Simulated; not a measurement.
# SmZn (P4/mmm): phonon inputs changed, part 2 of 2

Which inputs matter for the phonons of SmZn (P4/mmm), and which break the run?

DFT PBEsol, scalar-relativistic, plane waves, PAW.

So far, lowest optical zone-centre mode (cm⁻¹): step 2 (zone-centre response) 77.3; step 3 (phonons on a q mesh) 77.3.

In doubt: a part-filled 4f shell, where there is one, can sit in one of many states, so energies may not be the lowest and differences between runs may mislead; derivatives with an open 4f shell can jump between states, which bears on forces and vibrations.

## (4) Test: finite displacements in the unit cell alone

The change under test: finite displacements in the unit cell alone. Against the base run the input also has a cap on SCF iterations.

input.yaml reads:

```yaml
crystal:
  lattice:
    - [3.6028211507, 0.0, 0.0]
    - [0.0, 3.6028211507, 0.0]
    - [0.0, 0.0, 7.3219626529]
  atoms:
    - { symbol: Sm, position: [0.0, 0.0, 0.0], spin: 6.23 }
    - { symbol: Sm, position: [0.0, 0.0, 0.5], spin: -6.23 }
    - { symbol: Zn, position: [0.5, 0.5, 0.25] }
    - { symbol: Zn, position: [0.5, 0.5, 0.75] }
kpoints:
  mp_grid: { grid: [12, 12, 6] }
hamiltonian:
  xc: pbesol
scf:
  occupations: { method: gaussian, width: 0.15 }
  max_iter: 50
output:
  eigenvalues: true
magnetization:
  spin_polarized: true
phonons:
  method: fd
```

Launch:

```console
$ dft run input.yaml --threads 8 --pin off --max-ram 14336MiB --backend cpu --events-out ev --progress --plain --runs-dir out
```

Numbers of over 12 decimals in the logs are rounded to 6 here.

The program printed:

```text
Error: invalid value for `phonons.supercell`: required by the finite-displacement method on a deck with neither qmesh nor qpoints — the diagonal repeat sets the real-space truncation of the force constants; set supercell: [n1, n2, n3], or qmesh: [n1, n2, n3] to solve the wavevectors of that mesh each in its own smallest supercell, or method: dfpt for the supercell-free response
```

Run time: 0.03 s. Hardware: 8 threads of Intel Xeon Platinum 8259CL at 2.50GHz (Skylake/Cascade Lake), shared host; peak memory 0.042 GiB.

The program refused the input before any cycle.

The program's message: “Error: invalid value for `phonons.supercell`: required by the finite-displacement method on a deck with neither qmesh nor qpoints — the diagonal repeat sets the real-space truncation of the force cons …”

The fault put into the input: finite displacements without a supercell.

## (5) Test: cold smearing 0.2 eV

The change under test: cold smearing 0.2 eV. Smearing changes how the states near the Fermi level or the gap screen a displacement.

input.yaml, the sections that differ from step 4:

```yaml
scf:
  occupations: { method: cold, width: 0.2 }
output:
  eigenvalues: true
  populations: true
phonons:
  method: dfpt
  qmesh: [2, 2, 1]
  temperatures: { t_max: 1000, t_step: 50 }
  qpath:
    path:
      - [[0.0, 0.0, 0.0], [0.0, 0.5, 0.0], [0.5, 0.5, 0.0], [0.0, 0.0, 0.0], [0.0, 0.0, 1.0], [0.0, 0.5, 1.0], [0.5, 0.5, 1.0], [0.0, 0.0, 1.0]]
      - [[0.0, 0.5, 0.0], [0.0, 0.5, 1.0]]
      - [[0.5, 0.5, 0.0], [0.5, 0.5, 1.0]]
    npoints: 10
# crystal, kpoints, hamiltonian, magnetization: as in step 4
```

The program printed:

```text
[...]
Crystal: 4 atoms, lattice volume = 95.041 Å³
Basis set: ecut = 420 eV, 1849 PW (Γ), exchange–correlation on 50×50×100 points (8 copies of the dense FFT grid, shifted against one another)
Bands: 42, of which v1, the nominal top of the filled ones, is band 28 counted from 1 (27 counted from 0)
Symmetry: 16 space group operations
[...]
k-points: 112 of 864
[...]
Starting moments: Σ|m| = 12.46 μB on 2 of 4 sites
[...]
SCF 1 converged in 22 iterations: F = -22852.347465 eV  dr2 = 7.69e-9
[...]
SCF iter   8: F=-22852.347465 eV  HF=-22852.347465 eV  |F-HF|=7.28e-12  |Δ(HF+E_count)|=  7.28e-12  S|Δr|=    0.00e0  Δρ=6.24e-8 (↑6.24e-8 ↓6.24e-8)  dr2=5.71e-12  dr2_m=1.62e-12  M=0.000 μB ∫|m|=11.897 μB  ethr=1.00e-12  ⟨swp⟩=5.3  Hψ=18040  notcnv=0
SCF 2 converged in 8 iterations: F = -22852.347465 eV  dr2 = 5.71e-12
this state was not tested for a lower state beside it, because cold or Methfessel-Paxton smearing, or corrected tetrahedra, fill the levels in a way that the test cannot read (fill_not_monotonic; see scf.lower_state_search)
[...]
SCF converged after 8 iterations
Magnetization: 0.0000 μB (28.0000 up, 28.0000 down)
Absolute magnetization: 11.9082 μB (∫|ρ↑−ρ↓|, with the PAW one-centre terms)
[...]
Per-site moments (μB) at R_I (Å): [(5.656938, 1.294018), (-5.656938, 1.294018), (9.64973709387369e-16, 1.294018), (-1.0351177746445471e-15, 1.294018)]
Free energy (F): -22852.347465 eV
[...]
Internal energy: -22852.448235 eV  (E = F + TS)
E sigma→0 (E₀):  -22852.381055 eV
Entropy (-TS):   0.100770 eV (25.192 meV/atom)
Fermi energy:    11.568130 eV
[...]
--- Band table (eV; the first three rows and the last of 224) ---
  k-point 0 ↑: bands = [... 24 lower, 11.2683, 11.4123, 11.5099, 11.5099, 11.6736, 11.9144, 12.7436, 13.4598, ... 10 higher]
  k-point 1 ↑: bands = [... 24 lower, 11.2662, 11.4107, 11.5086, 11.5086, 11.6843, 11.9095, 12.7226, 13.5555, ... 10 higher]
  k-point 2 ↑: bands = [... 24 lower, 11.2621, 11.4077, 11.5063, 11.5063, 11.7064, 11.7799, 12.6801, 13.8084, ... 10 higher]
  k-point 111 ↓: bands = [... 24 lower, 10.9451, 11.2238, 11.2238, 11.2871, 11.6107, 11.7310, 11.7310, 13.2457, ... 10 higher]
[...]
ASR residual: 7.968e-5 → 0.000e0 eV/Å²; symmetrization residual: 2.037e-6 eV/Å²
  ASR residual per site (eV/Å²): 6.32e-5 7.97e-5 5.05e-6 5.05e-6
[...]
--- Phonons (arbitrary-q DFPT): 3 irreducible q on the 2×2×1 mesh ---
[...]
interpolated dispersion: 93 rows × 12 modes
[...]
--- Löwdin populations: 4 sites ---
  site symbol       q [e]    m [muB]
     0     Sm     16.9051     6.0164
     1     Sm     16.9051    -6.0164
     2     Zn     10.8989    -0.0000
     3     Zn     10.8989    -0.0000
  spilling = 0.007001 (of n_electrons = 56.000000)
```

Wall time 6.7 min (8 threads); peak memory 4.6 GiB.

This step gave:

- absolute magnetization: 11.91 μB
- site moments: 5.657, -5.657, 9.65e-16, -1.04e-15 μB
- sum-rule residual before enforcement: 7.97e-5 eV/Å²
- highest optical mode at the zone centre (no LO-TO term): 135.4 cm⁻¹
- lowest optical zone-centre mode: 77.78 cm⁻¹
- lowest mode on the q mesh (acoustic modes at Γ apart): 29.73 cm⁻¹
- highest frequency at a solved wavevector (no LO-TO term at Γ): 135.4 cm⁻¹

Frequencies (cm⁻¹) solved at each irreducible wavevector; negative means imaginary. Frequencies by wavevector, by row:

```tsv
q in reciprocal lattice units	star	mode 1	mode 2	mode 3	mode 4	mode 10	mode 11	mode 12
0 0 0	1	0	0	0	77.8	132.8	132.8	135.4
0 -0.5 0	2	30.9	30.9	66.9	77.4	120.3	120.8	121.6
-0.5 -0.5 0	1	29.7	29.7	67.2	93.9	119.9	120.4	120.4
```

Patterns of degenerate modes are one choice out of their space. Modes at Γ, with each element's share of the kinetic energy:

```tsv
mode	frequency (cm⁻¹)	Sm %	Zn %
1	0.0	70	30
2	0.0	70	30
3	0.0	70	30
4	77.8	100	0
5	77.8	100	0
6	95.9	100	0
7	97.6	0	100
8	116.8	0	100
9	116.8	0	100
10	132.8	30	70
11	132.8	30	70
12	135.4	30	70
```

With cold smearing 0.2 eV the modes on the same q mesh, paired by rank, move by up to 3.1 cm⁻¹.

## (6) Test: response accuracy high

The change under test: response accuracy high. The key sets when the response loops end.

Edit input.yaml of step 5 so:

```diff
@@ -15,3 +15,3 @@
 scf:
-  occupations: { method: cold, width: 0.2 }
+  occupations: { method: gaussian, width: 0.15 }
 output:
@@ -31 +31,2 @@
     npoints: 10
+  response_accuracy: high
```

The program printed:

```text
[...]
Crystal: 4 atoms, lattice volume = 95.041 Å³
Basis set: ecut = 420 eV, 1849 PW (Γ), exchange–correlation on 50×50×100 points (8 copies of the dense FFT grid, shifted against one another)
Bands: 42, of which v1, the nominal top of the filled ones, is band 28 counted from 1 (27 counted from 0)
Symmetry: 16 space group operations
[...]
k-points: 112 of 864
[...]
Starting moments: Σ|m| = 12.46 μB on 2 of 4 sites
[...]
SCF 1 converged in 13 iterations: F = -22852.459483 eV  dr2 = 9.91e-9
[...]
SCF iter   6: F=-22852.459483 eV  HF=-22852.459483 eV  |F-HF|=3.64e-12  |Δ(HF+E_count)|=    0.00e0  Δρ=3.23e-8 (↑3.23e-8 ↓3.23e-8)  dr2=1.23e-12  dr2_m=4.06e-13  M=0.000 μB ∫|m|=11.891 μB  ethr=1.00e-12  ⟨swp⟩=4.9  Hψ=20304  notcnv=0
SCF 2 converged in 6 iterations: F = -22852.459483 eV  dr2 = 1.23e-12
[...]
SCF converged after 6 iterations
Magnetization: 0.0000 μB (28.0000 up, 28.0000 down)
Absolute magnetization: 11.9013 μB (∫|ρ↑−ρ↓|, with the PAW one-centre terms)
[...]
Per-site moments (μB) at R_I (Å): [(5.659457, 1.294018), (-5.659457, 1.294018), (9.046591196044505e-16, 1.294018), (-9.838437362649502e-16, 1.294018)]
Free energy (F): -22852.459483 eV
[...]
Internal energy: -22852.290004 eV  (E = F + TS)
E sigma→0 (E₀):  -22852.374743 eV
Entropy (-TS):   -0.169479 eV (-42.370 meV/atom)
Fermi energy:    11.573814 eV
[...]
--- Band table (eV; the first three rows and the last of 224) ---
  k-point 0 ↑: bands = [... 24 lower, 11.3023, 11.4033, 11.4903, 11.4903, 11.6801, 11.9146, 12.7306, 13.4628, ... 10 higher]
  k-point 1 ↑: bands = [... 24 lower, 11.3002, 11.4017, 11.4890, 11.4890, 11.6912, 11.9098, 12.7093, 13.5583, ... 10 higher]
  k-point 2 ↑: bands = [... 24 lower, 11.2962, 11.3988, 11.4865, 11.4865, 11.7140, 11.7818, 12.6661, 13.8105, ... 10 higher]
  k-point 111 ↓: bands = [... 24 lower, 11.0263, 11.2568, 11.2568, 11.3517, 11.6015, 11.7145, 11.7145, 13.2534, ... 10 higher]
[...]
ASR residual: 2.329e-5 → 0.000e0 eV/Å²; symmetrization residual: 2.283e-8 eV/Å²
  ASR residual per site (eV/Å²): 2.33e-5 2.33e-5 3.79e-6 3.79e-6
[...]
--- Phonons (arbitrary-q DFPT): 3 irreducible q on the 2×2×1 mesh ---
[...]
interpolated dispersion: 93 rows × 12 modes
[...]
--- Löwdin populations: 4 sites ---
  site symbol       q [e]    m [muB]
     0     Sm     16.9060     6.0090
     1     Sm     16.9060    -6.0090
     2     Zn     10.8996    -0.0000
     3     Zn     10.8996    -0.0000
  spilling = 0.006943 (of n_electrons = 56.000000)
```

Run time: 7.7 min. Hardware: 8 threads; peak memory 4.6 GiB.

This step gave:

- absolute magnetization: 11.90 μB
- site moments: 5.659, -5.659, 9.05e-16, -9.84e-16 μB
- sum-rule residual before enforcement: 2.33e-5 eV/Å²
- highest optical mode at the zone centre (no LO-TO term): 135.1 cm⁻¹
- lowest optical zone-centre mode: 77.29 cm⁻¹
- lowest mode on the q mesh (acoustic modes at Γ apart): 28.27 cm⁻¹
- highest frequency at a solved wavevector (no LO-TO term at Γ): 135.1 cm⁻¹

Frequencies (cm⁻¹) solved at each irreducible wavevector; negative means imaginary. Frequencies by wavevector, by row:

```tsv
q in reciprocal lattice units	star	mode 1	mode 2	mode 3	mode 4	mode 10	mode 11	mode 12
0 0 0	1	0	0	0	77.3	132.9	132.9	135.1
0 -0.5 0	2	28.3	28.4	65	76.4	119.8	120.1	121.5
-0.5 -0.5 0	1	28.3	28.3	64.1	94.3	119.6	120.1	120.1
```

Patterns of degenerate modes are one choice out of their space. Modes at Γ, with each element's share of the kinetic energy:

```tsv
mode	frequency (cm⁻¹)	Sm %	Zn %
1	0.0	70	30
2	0.0	70	30
3	0.0	70	30
4	77.3	100	0
5	77.3	100	0
6	95.7	100	0
7	96.5	0	100
8	116.7	0	100
9	116.7	0	100
10	132.9	30	70
11	132.9	30	70
12	135.1	30	70
```

With response accuracy high the modes on the same q mesh, paired by rank, move by less than 0.1 cm⁻¹.

## (7) Summary of results

```
highest optical mode at the zone centre (no LO-TO term), base                   : 135 cm⁻¹
lowest optical zone-centre mode, base                                           : 77.3 cm⁻¹
highest optical mode at the zone centre (no LO-TO term), cold smearing 0.2 eV   : 135 cm⁻¹
lowest optical zone-centre mode, cold smearing 0.2 eV                           : 77.8 cm⁻¹
highest optical mode at the zone centre (no LO-TO term), response accuracy high : 135 cm⁻¹
lowest optical zone-centre mode, response accuracy high                         : 77.3 cm⁻¹
```

In words: Of the tests that ran, the largest move (3.1 cm⁻¹) comes with cold smearing 0.2 eV. With finite displacements in the unit cell alone the run was refused at the start: finite displacements without a supercell. With cold smearing 0.2 eV the modes on the same q mesh, paired by rank, move by up to 3.1 cm⁻¹. With response accuracy high the modes on the same q mesh, paired by rank, move by less than 0.1 cm⁻¹. The q mesh is too sparse to interpolate, so only the solved wavevectors are given. The magnetic order is imposed (antiferromagnetic, q = (0, 0, 0.5), in the reciprocal basis of the primitive cell) and the runs use its cell of 4 atoms, a multiple of the chemical cell, so that Γ here also holds zone-boundary modes of the chemical cell; it can lower the symmetry of the database entry. The magnetic state is the one that the run reached from its starting moments; a lower one was not ruled out. With no gap, or one that is small against the smearing, the frequencies hang on the k mesh and the smearing, most of all near Kohn anomalies. The 4f shell is treated without a U, so valence and screening may be off. Spin-orbit coupling is left out, which can matter for the heavy elements here. A phonon run warned that its eigensolver left some bands unconverged in a pass. These are harmonic frequencies at zero temperature: anharmonic shifts, linewidths and thermal expansion are left out.

[Logs are printed without paths, hosts, clocks, repeated set-up lines and the standing remarks that a program may print on its own settings, such as how far it seeks lower states.]

[Hosts, paths, dates, database ids (printed as entryN), source tags and the programs' standing remarks are cut or masked in the printed files.]
